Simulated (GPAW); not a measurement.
# O K edges of TiO2, ZrO2 and KTaO3

How do the cations around the absorber shape the O K edge?

Each spectrum comes from a core-hole supercell calculation (GPAW, PBE, full core hole (charged cell), supercells with 5.5 to 6.9 Å between holes, Gaussian full width 0.9 eV up to 4 eV, rising linearly to 3.5 eV at 25 eV, without spin-orbit coupling). Logs are left out.

The database entry behind the starting cell differs from later determinations by our own check (about 0.5 % short), so it need not match the best structure at ambient conditions.

### Step 1. The absorbers

| crystal | absorber's surroundings | own zero (eV) | rising edge (eV) | first and strongest maxima up to 24 eV above its own zero, eV (height) |
| --- | --- | --- | --- | --- |
| TiO2 (Rutile, P4_2/mnm) | 2 Ti at 1.95 Å and 1 Ti at 1.98 Å (distorted trigonal planar, site symmetry m2m) | 529.0 | 529.2 | 0.9 eV (1.76), 3.7 eV (2.38), 10.2 eV (1.29) and 13.2 eV (1.76) |
| ZrO2 (Cubic zirconia, Fm-3m) | 4 Zr at 2.20 Å (tetrahedral, site symmetry -43m) | 530.6 | 530.6 | 0.6 eV (1.75), 3.6 eV (2.97), 11.3 eV (1.44) and 22.6 eV (1.15) |
| KTaO3 (Pm-3m) | 2 Ta at 1.99 Å (linear, site symmetry 4/mmm) | 529.2 | 530.3 | 2.4 eV (1.92), 7.7 eV (2.76), 12.7 eV (1.28) and 20.6 eV (1.11) |

The rising edge is the photon energy at which the scaled intensity first reaches 0.6 (total-energy differences plus the lowest empty eigenvalue of the charged cell, less 8.9 eV, the free-atom term for the hole's spin); it carries a common error. Such values are good to a few eV.

### Step 2. The spectra

Energy from 529.0 eV, the lowest zero; each curve has a mean of 1 over its first 20 eV:

```tsv
E (eV)	TiO2	ZrO2	KTaO3
-2.00	0.00	0.00	0.00
-1.25	0.00	0.00	0.00
-0.50	0.05	0.00	0.00
0.25	0.87	0.00	0.07
1.00	1.74	0.02	0.44
1.75	0.75	0.96	0.94
2.50	0.38	1.40	1.92
3.25	1.88	0.19	0.57
4.00	2.21	0.54	0.25
4.75	0.94	2.41	0.54
5.50	0.18	2.70	0.73
6.25	0.04	1.51	1.25
7.00	0.09	0.76	2.05
7.75	0.25	0.67	2.75
8.50	0.58	0.71	2.36
9.25	1.03	0.55	1.66
10.00	1.28	0.35	1.05
10.75	1.25	0.30	0.77
11.50	1.30	0.65	0.94
12.25	1.56	1.23	1.21
13.00	1.76	1.44	1.27
13.75	1.68	1.37	1.10
14.50	1.49	1.34	0.81
15.25	1.38	1.23	0.53
16.00	1.23	1.05	0.35
16.75	0.94	0.93	0.32
17.50	0.64	0.89	0.40
18.25	0.46	0.86	0.56
19.00	0.40	0.78	0.77
19.75	0.42	0.68	0.97
20.50	0.50	0.62	1.10
21.25	0.60	0.65	1.08
22.00	0.71	0.77	0.91
22.75	0.79	0.94	0.69
23.50	0.85	1.09	0.49
24.25	0.86	1.15	0.37
25.00	0.82	1.08	0.31
25.75	0.76	0.91	0.32
26.50	0.70	0.71	0.40
27.25	0.63	0.56	0.54
28.00	0.59	0.48	0.68
28.75	0.58	0.46	0.81
29.50	0.62	0.47	0.90
30.25	0.67	0.49	0.97
31.00	0.72	0.53	1.04
31.75	0.77	0.61	1.12
```

### Step 3. Reading

After the best relative shift (up to 4 eV allowed) the most alike pair, ZrO2 (Cubic zirconia, Fm-3m) and TiO2 (Rutile, P4_2/mnm), differs by 36 % r.m.s., the least alike, KTaO3 (Pm-3m) and ZrO2 (Cubic zirconia, Fm-3m), by 63 %. Between 0 and 20 eV on the axis shown, these two part most near 5.2 eV, where ZrO2 (Cubic zirconia, Fm-3m) is higher by 2.3. The rising edges span 1.4 eV, lowest for TiO2 (Rutile, P4_2/mnm). For TiO2 (Rutile, P4_2/mnm): a K edge sees empty p states; the first features are O p mixed into the empty d states of the Ti neighbours, and the broad ones above probably into the cations' higher empty bands. Ti is d⁰ and octahedral here, so the pair, 2.8 eV apart, is its t₂g and e_g bands. For ZrO2 (Cubic zirconia, Fm-3m): a K edge sees empty p states; the first features are O p mixed into the empty d states of the Zr neighbours, and the broad ones above probably into the cations' higher empty bands. For KTaO3 (Pm-3m): a K edge sees empty p states; the first features are O p mixed into the empty d states of the Ta neighbours, and the broad ones above probably into the cations' higher empty bands.

 Lifetime broadening is put in by hand, and intensities beyond about 20 eV depend on it. Meshes are coarse enough for small ripples in TiO2 (Rutile, P4_2/mnm), ZrO2 (Cubic zirconia, Fm-3m) and KTaO3 (Pm-3m). Some cells keep the holes under 6.5 Å apart, so shapes are probably not fully converged. The structures are entries of the Crystallography Open Database, used as given.

Measured cost of this study's runs, whether or not they are used above (GPAW, PBE, cutoff 500 eV), on shared hosts:

| run | formula | atoms | k-mesh | spectrum's k-mesh | empty bands | core hole | hardware | runs | wall time |
| --- | --- | --- | --- | --- | --- | --- | --- | --- | --- |
| SCF | KTaO3 | 5 | 6×6×6 | – | – | – | 4 MPI ranks of Arm Neoverse V1 | 1 | 11 s |
| SCF | KTaO3 | 20 | 3×3×3 | – | – | – | 4 MPI ranks of Arm Neoverse V1 | 1 | 48 s |
| core-level spectrum | KTaO3 | 20 | 3×3×3 | 4×4×4 | 174 | FCH | 4 MPI ranks of Arm Neoverse V1 | 1 | 3.9 min |
| SCF | ZrO2 | 3 | 8×8×8 | – | – | – | 4 MPI ranks of Intel Xeon Platinum 8559C (Emerald Rapids) | 1 | 5.6 s |
| SCF | ZrO2 | 18 | 3×4×4 | – | – | – | 4 MPI ranks of Intel Xeon Platinum 8559C (Emerald Rapids) | 5 | 50 s to 2.3 min each |
| core-level spectrum | ZrO2 | 18 | 3×4×4 | 4×5×5 | 149 | FCH | 4 MPI ranks of Intel Xeon Platinum 8559C (Emerald Rapids) | 1 | 4 min |
| SCF | TiO2 | 6 | 6×6×8 | – | – | – | 2 MPI ranks of AMD EPYC 7R43 (Zen 3) | 1 | 30 s |
| SCF | TiO2 | 12 | 4×4×4 | – | – | – | 2 MPI ranks of AMD EPYC 7R43 (Zen 3) | 1 | 82 s |
| core-level spectrum | TiO2 | 12 | 4×4×4 | 5×5×5 | 97 | FCH | 2 MPI ranks of AMD EPYC 7R43 (Zen 3) | 1 | 3.5 min |

[Logs are printed without paths, hosts, clocks, repeated set-up lines and the standing remarks that a program may print on its own settings, such as how far it seeks lower states.]

[Hosts, paths, dates, database ids (printed as entryN), source tags and the programs' standing remarks are cut or masked in the printed files.]
